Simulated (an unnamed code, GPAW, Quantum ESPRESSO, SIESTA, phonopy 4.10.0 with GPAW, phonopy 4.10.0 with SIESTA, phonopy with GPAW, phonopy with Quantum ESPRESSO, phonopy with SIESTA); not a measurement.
# CsH (Fm-3m): bases and programs for finite displacements, part 2 of 3

Wanted: supercells of CsH (Fm-3m) of one size, with several sources of forces.

Quantum ESPRESSO 7.5; DFT LDA, plane waves, GBRV ultrasoft pseudopotentials (first level; the others are named where they enter).

So far, highest frequency (cm⁻¹): step 5 (from forces to phonons, Quantum ESPRESSO LDA (own cell)) 742.

The database entry behind the starting cell differs from later determinations by our own check (0.1 to 0.3 % short, probably kX units), so it need not match the best structure at ambient conditions.

### Step 7. Displaced cells, SIESTA LDA DZP (own cell)

Level of this step: DFT LDA, numerical atomic orbitals (DZP), PseudoDojo norm-conserving pseudopotentials converted to PSML (SIESTA).

Contents of forces.py:

```python
import os
import numpy as np
from ase.io import read, write
from ase.units import Rydberg
from ase.calculators.siesta import Siesta
from ase.calculators.siesta.parameters import Species
from glob import glob

def calculator(label):
    return Siesta(label='siesta', directory=label, command='mpirun -n 4 siesta < PREFIX.fdf > PREFIX.out', xc='PW92', basis_set='DZP',
                  energy_shift=0.002 * Rydberg, mesh_cutoff=800 * Rydberg, spin='non-polarized', pseudo_path=os.path.abspath('pseudo'), symlink_pseudos=True,
                  species=[Species(symbol=e, basis_set='DZP', pseudopotential=e + '.psml') for e in ['Cs', 'H']],
                  fdf_arguments={'kgrid.MonkhorstPack': ['3 0 0 0.0', '0 3 0 0.0', '0 0 3 0.0'], 'SCF.DM.Tolerance': 1e-6, 'MaxSCFIterations': 200, 'SCF.MustConverge': True,
                                 'ElectronicTemperature': '0.01 eV', 'SCF.Mixer.Weight': 0.2, 'SCF.Mixer.History': 8, 'Diag.ParallelOverK': True,
                                 'Grid.CellSampling': ['0.5 0.5 0.0', '0.5 0.0 0.5', '0.0 0.5 0.5']})

forces = []
for name in sorted(glob('POSCAR-*')):
    atoms = read(name, format='vasp')
    atoms.calc = calculator(name.replace('POSCAR', 'disp'))
    forces.append(atoms.get_forces())
    print(name, 'energy', round(atoms.get_potential_energy(), 6), 'eV  largest force', round(float(abs(forces[-1]).max()), 5), 'eV/A', flush=True)
np.save('forces.npy', np.array(forces))
```

Contents of POSCAR:

```
Cs H 
 1.0000000000000000
    -3.1468541999999990    0.0000000000000000    3.1468541999999990
     0.0000000000000000    3.1468541999999990    3.1468541999999986
    -3.1468541999999990    3.1468541999999990    0.0000000000000000
 Cs  H  
   1   1
Direct
 -0.0000000000000000  0.0000000000000000 -0.0000000000000000
  0.5000000000000000  0.5000000000000000  0.5000000000000000
```

Contents of displace.py:

```python
import phonopy
from phonopy.interface.calculator import read_crystal_structure, write_supercells_with_displacements

cell, info = read_crystal_structure('POSCAR', interface_mode='vasp')
ph = phonopy.Phonopy(cell, supercell_matrix=[2, 2, 2], primitive_matrix='P')
ph.generate_displacements(distance=0.01)
write_supercells_with_displacements('vasp', ph.supercell, ph.supercells_with_displacements)
ph.save('phonopy_disp.yaml')
print(len(ph.supercells_with_displacements), 'displaced supercells of', len(ph.supercell), 'atoms')
```

Started as:

```
> python displace.py
> python forces.py
```

What it wrote:

```text
POSCAR-001 energy -5227.508719 eV  largest force 0.01233 eV/A
POSCAR-002 energy -5227.50874 eV  largest force 0.00945 eV/A
```

Worked out from the results:

```yaml
net_force_left_over_by_displaced_cell: 4.00e-5, 1.00e-5 eV/Å
```

The largest force components lie between 0.0095 and 0.012 eV/Å.

### Step 8. Force constants by phonopy, SIESTA LDA DZP (own cell)

Contents of phonons.py:

```python
import numpy as np
import phonopy

ph = phonopy.load('phonopy_disp.yaml', produce_fc=False, is_nac=False)
f = np.load('forces.npy')
ph.forces = f - f.mean(axis=1, keepdims=True)
ph.produce_force_constants()
ph.symmetrize_force_constants()
ph.run_mesh([2, 2, 2], is_gamma_center=True)
for q, w, x in zip(ph.mesh.qpoints, ph.mesh.weights, ph.mesh.frequencies):
    print('q', np.round(q, 4), 'weight', w, 'THz', np.round(x, 3))
ph.run_mesh([15, 15, 15], is_gamma_center=True)
ph.run_thermal_properties(temperatures=[100, 300], cutoff_frequency=0.05)
for t, F, S, C in zip(*ph.thermal_properties.thermal_properties):
    print(f'T {t:.0f} K  F {F:.3f} kJ/mol  S {S:.3f} J/K/mol  Cv {C:.3f} J/K/mol')
```

Started as:

```
> python phonons.py
```

What it wrote:

```text
q [0. 0. 0.] weight 1 THz [ 0.     0.     0.    15.197 15.197 15.197]
q [-0.5  0.   0. ] weight 4 THz [ 1.481  1.481  2.271 17.023 17.023 22.856]
q [-0.5 -0.5  0. ] weight 3 THz [ 1.329  1.329  2.366 16.268 16.268 19.157]
T 100 K  F 10.104 kJ/mol  S 32.614 J/K/mol  Cv 24.035 J/K/mol
T 300 K  F -0.004 kJ/mol  S 65.255 J/K/mol  Cv 37.917 J/K/mol
```

Worked out from the results:

```yaml
mean_frequency: 326.3 cm⁻¹
debye_temperature_second_moment: 793 K
logarithmic_mean_frequency: 177 cm⁻¹
highest_optical_zone_centre_mode_no_lo_to_term: 506.9 cm⁻¹
lowest_optical_zone_centre_mode: 506.9 cm⁻¹
lowest_mode_on_the_q_mesh_acoustic_ones_at_the_zone_centre_apart: 44.33 cm⁻¹
zero_point_energy_per_atom: 60.68 meV
heat_capacity_at_300_k: 18.96 J/(mol atoms K)
vibrational_entropy_at_300_k: 32.65 J/(mol atoms K)
```

No LO-TO term; unit eigenvectors of the mass-weighted matrix. The modes at Γ (shares of kinetic energy by element, %):

```
mode  frequency (cm⁻¹)  symmetry  Cs %  H %
   1               0.0       T1u    99    1
   2               0.0       T1u    99    1
   3               0.0       T1u    99    1
   4             506.9       T1u     1   99
   5             506.9       T1u     1   99
   6             506.9       T1u     1   99
```

Frequencies (cm⁻¹) at each irreducible wavevector; negative means imaginary. Frequencies by wavevector:

```csv
q (fractions),star,mode 1,mode 2,mode 3,mode 4,mode 5,mode 6
0 0 0,1,0,0,0,506.9,506.9,506.9
-0.5 0 0,4,49.41,49.41,75.74,567.8,567.8,762.4
-0.5 -0.5 0,3,44.33,44.33,78.94,542.6,542.6,639
```

Phonopy, no LO-TO term. The phonon branches at the labelled points (cm⁻¹):

```
    point  branch 1  branch 2  branch 3  branch 4  branch 5  branch 6
        Γ         0         0         0       507       507       507
  halfway        34        34        62       555       555       603
        X        44        44        79       543       543       639
  halfway        46        50        77       543       566       640
        U        50        61        72       544       618       639
jump to K        50        61        72       544       618       639
  halfway        42        42        62       530       585       654
        Γ         0         0         0       507       507       507
  halfway        35        35        56       538       538       647
        L        49        49        76       568       568       762
  halfway        51        58        72       556       594       705
        W        55        66        66       570       619       619
  halfway        50        52        76       557       572       638
        X        44        44        79       543       543       639
```

The phonon branches as a text plot (rows in cm⁻¹):

```
    747 |                                       *****
    715 |                                     **     **
    683 |                    ***             *         *
    651 |          **********   *           *           **   ****
    619 |       ***      *  ***  *         *           ******
    588 |     **        *      ** *       *         ***     **
    556 |   ******************   ***     *   ********************
    524 | ****                ********* *****
    492 |*                           ***
    461 |
    429 |
    397 |
    365 |
    334 |
    302 |
    270 |
    238 |
    206 |
    175 |
    143 |
    111 |
     79 |       ****************              *******************
     48 |   ************************     ************************
     16 |******                   **********
         Γ           X  U|K            Γ         L        W     X
```

The phonon density of states has structure finer than the step of the table below, so its rows give means over 20 cm⁻¹, whole bins alone (the curve runs from -10 to 793 cm⁻¹). Peaks (cm⁻¹: height): Cs 50.6: 0.0887; H 550.5: 0.0469, 641.4: 0.0152.

Phonopy on the run's constants, 15x15x15 mesh, Gaussian sigma 5.7 cm-1. Table of phonon density of states by wavenumber; means over each step; values in 1/cm⁻¹/cell:

```
wavenumber (cm⁻¹)       Cs        H
                0   3.8e-4   1.2e-6
               20  0.00688   3.4e-5
               40   0.0516   1.1e-4
               60   0.0666   5.4e-5
               80   0.0242   6.0e-6
              100   1.5e-4        0
              120        0        0
              140        0        0
              160        0        0
              180        0        0
              200        0        0
              220        0        0
              240        0        0
              260        0        0
              280        0        0
              300        0        0
              320        0        0
              340        0        0
              360        0        0
              380        0        0
              400        0        0
              420        0        0
              440        0        0
              460        0        0
              480        0   7.5e-8
              500   1.2e-6   4.5e-4
              520   2.5e-5  0.00507
              540   5.3e-5   0.0251
              560   6.1e-5   0.0361
              580   2.6e-5   0.0168
              600   1.7e-5   0.0134
              620   1.0e-5  0.00892
              640   9.1e-6   0.0124
              660   3.8e-7   0.0105
              680        0  0.00824
              700        0  0.00583
              720        0  0.00397
              740        0  0.00236
              760        0   7.6e-4
              780        0   1.3e-5
```

Harmonic thermodynamic functions per atom, summed by phonopy over a mesh off the zone centre; melting is ignored. Thermodynamic functions:

```
T (K)  F_vib (meV/atom)  S (J/mol-atom/K)  C_V (J/mol-atom/K)
    0             60.68                 0                   0
   50             58.98              8.57               10.15
  100             52.35             16.32               12.02
  200             30.26             25.64               15.57
  300             -0.07             32.65               18.96
  400            -36.98             38.41               21.02
  500            -79.37             43.24               22.24
  600            -126.4             47.37               22.98
  700            -177.4             50.95               23.46
  800            -231.8              54.1               23.79
  900            -289.4             56.92               24.02
 1000            -349.7             59.46               24.19
```

The highest mode goes from 742 cm⁻¹ in the first level to 762 cm⁻¹, in a cell 10.6 % larger.

### Step 9. Side by side: Quantum ESPRESSO LDA GBRV ultrasoft 40 (own cell) and SIESTA LDA DZP (own cell)

Modes are matched by rank at each shared wavevector, so modes of unlike symmetry can be paired where their order differs.

Numbers from this step:

* root-mean-square difference: 47.35 cm⁻¹
* largest difference: 118.4 cm⁻¹
* root-mean-square difference on the path: 41.5 cm⁻¹
* largest difference on the path: 118.4 cm⁻¹

The 12 of 15 modes that differ most. Frequencies side by side:

```
q (reciprocal lattice)  mode  Quantum ESPRESSO LDA GBRV ultrasoft 40 (own cell) (cm⁻¹)  SIESTA LDA DZP (own cell) (cm⁻¹)
                 0 0 0     4                                                     454.2                             506.9
                 0 0 0     5                                                     454.2                             506.9
                 0 0 0     6                                                     454.2                             506.9
              -0.5 0 0     1                                                     41.85                             49.41
              -0.5 0 0     3                                                     63.71                             75.74
              -0.5 0 0     6                                                     741.8                             762.4
           -0.5 -0.5 0     1                                                      26.8                             44.33
           -0.5 -0.5 0     2                                                      26.8                             44.33
           -0.5 -0.5 0     3                                                     56.77                             78.94
           -0.5 -0.5 0     4                                                     473.9                             542.6
           -0.5 -0.5 0     5                                                     473.9                             542.6
           -0.5 -0.5 0     6                                                     520.6                               639
```

Lines: Quantum ESPRESSO LDA GBRV ultrasoft 40 (own cell). Phonon branches along the path, in cm⁻¹:

```
  point  branch 1  branch 2  branch 3  branch 4  branch 5  branch 6
      Γ         0         0         0       454       454       454
halfway        26        26        52       521       521       542
      X        27        27        57       474       474       521
halfway        31        36        56       481       503       533
      U        38        48        52       498       561       568
      K        38        48        52       498       561       568
halfway        33        37        53       507       562       621
      Γ         0         0         0       454       454       454
halfway        32        32        48       515       515       615
      L        42        42        64       570       570       742
halfway        42        46        58       534       561       666
      W        47        47        47       529       552       552
halfway        36        40        54       502       509       541
      X        27        27        57       474       474       521
```

The same for SIESTA LDA DZP (own cell):

| point | branch 1 | branch 2 | branch 3 | branch 4 | branch 5 | branch 6 |
| --- | --- | --- | --- | --- | --- | --- |
| Γ | 0 | 0 | 0 | 507 | 507 | 507 |
| X | 44 | 44 | 79 | 543 | 543 | 639 |
| U | 50 | 61 | 72 | 544 | 618 | 639 |
| K | 50 | 61 | 72 | 544 | 618 | 639 |
| Γ | 0 | 0 | 0 | 507 | 507 | 507 |
| L | 49 | 49 | 76 | 568 | 568 | 762 |
| W | 55 | 66 | 66 | 570 | 619 | 619 |
| X | 44 | 44 | 79 | 543 | 543 | 639 |

The first set of phonon branches as a text plot (rows in cm⁻¹):

```
    747 |                                        ***
    715 |                                      **   *
    683 |                                     *      *
    651 |                    ***             *        *
    619 |                   *   *           *          *
    588 |                 ****** *         *            **
    556 |      ***      **      ***       *   ****************
    524 |    ************   ****  **        **        ***********
    492 |   **    *** ******    *****    ***                  **
    461 |***         **            *******                      *
    429 |
    397 |
    365 |
    334 |
    302 |
    270 |
    238 |
    206 |
    175 |
    143 |
    111 |
     79 |                                        *
     48 |   ************************      ***********************
     16 |***************         ************                  **
         Γ           X   K             Γ         L        W     X
```

Differences on the mesh leave out the acoustic modes at Γ and count each listed wavevector once.

The largest difference on the solved modes is 118.4 cm⁻¹, 16 % of the first level's highest frequency, between 521 and 639 cm⁻¹ as paired by rank.

### Step 10. Displaced cells, GPAW LDA szp(dzp)

Atomic orbitals (szp(dzp)) on a grid make a smaller and less complete basis than plane waves.

This step: DFT LDA, scalar-relativistic, numerical atomic orbitals (szp(dzp)), GPAW PAW setups (GPAW 26.7.0).

Contents of forces.py:

```python
import os
import numpy as np
from ase.io import read, write
from gpaw import GPAW, FermiDirac
from glob import glob
from ase.parallel import parprint, world

def calculator(label):
    return GPAW(mode='lcao', basis='szp(dzp)', h=0.14, xc='LDA', kpts={'size': (3, 3, 3), 'gamma': True},
                occupations=FermiDirac(0.01), convergence={'density': 1e-7}, maxiter=200, txt=label + '.txt')

forces = []
for name in sorted(glob('POSCAR-*')):
    atoms = read(name, format='vasp')
    atoms.calc = calculator(name.replace('POSCAR', 'disp'))
    forces.append(atoms.get_forces())
    parprint(name, 'energy', round(atoms.get_potential_energy(), 6), 'eV  largest force', round(float(abs(forces[-1]).max()), 5), 'eV/A', flush=True)
if world.rank == 0:
    np.save('forces.npy', np.array(forces))
```

Contents of POSCAR:

```
Cs H 
 1.0000000000000000
    -3.0430274000000010    0.0000000000000000    3.0430274000000010
     0.0000000000000000    3.0430274000000002    3.0430274000000010
    -3.0430274000000010    3.0430274000000006    0.0000000000000000
 Cs  H  
   1   1
Direct
 -0.0000000000000000  0.0000000000000000  0.0000000000000000
  0.4999999999999998  0.5000000000000001  0.5000000000000001
```

displace.py is that of step 7.

Started as:

```
> python displace.py
> mpirun -n 4 gpaw python forces.py
```

What it wrote:

```text
POSCAR-001 energy -37.870185 eV  largest force 0.00284 eV/A
POSCAR-002 energy -37.870129 eV  largest force 0.00715 eV/A
```

Worked out from the results:

```yaml
net_force_left_over_by_displaced_cell: 0.0092, 0.0016 eV/Å
```

The largest force components lie between 0.0028 and 0.0072 eV/Å; forces this small want a tight SCF. The forces don't sum to zero: up to 0.0092 eV/Å is left over, a ripple of the grid that the frequencies inherit.

### Step 11. From forces to phonons, GPAW LDA szp(dzp)

phonons.py is that of step 8.

Started as:

```
> python phonons.py
```

What it wrote:

```text
q [0. 0. 0.] weight 1 THz [-0.    -0.     0.    10.098 10.098 10.098]
q [-0.5  0.   0. ] weight 4 THz [-0.918 -0.918  1.27  16.126 16.126 21.515]
q [-0.5 -0.5  0. ] weight 3 THz [-1.579 -1.579  0.611 12.547 12.547 14.253]
T 100 K  F 8.428 kJ/mol  S 15.978 J/K/mol  Cv 8.681 J/K/mol
T 300 K  F 3.567 kJ/mol  S 32.461 J/K/mol  Cv 23.173 J/K/mol
```

Numbers from this step:

```yaml
share_of_modes_beyond_3i_cm_minus1_on_the_dense_interpolated_mesh: 0.3459
lowest_frequency_on_the_path: -52.68 cm⁻¹
highest_optical_zone_centre_mode_no_lo_to_term: 336.8 cm⁻¹
lowest_optical_zone_centre_mode: 336.8 cm⁻¹
lowest_mode_on_the_q_mesh_acoustic_ones_at_the_zone_centre_apart: -52.68 cm⁻¹
```

No LO-TO term; unit eigenvectors of the mass-weighted matrix. The modes at Γ (shares of kinetic energy by element, %):

```
mode  frequency (cm⁻¹)  symmetry  Cs %  H %
   1               0.0       T1u    99    1
   2               0.0       T1u    99    1
   3               0.0       T1u    99    1
   4             336.8       T1u     1   99
   5             336.8       T1u     1   99
   6             336.8       T1u     1   99
```

(Part 2 of 3 ends here.)

[Host names and launcher messages were left out of these logs when they were recorded.]

[Logs are printed without paths, hosts, clocks, repeated set-up lines and the standing remarks that a program may print on its own settings, such as how far it seeks lower states.]

[Hosts, paths, dates, database ids (printed as entryN), source tags and the programs' standing remarks are cut or masked in the printed files.]
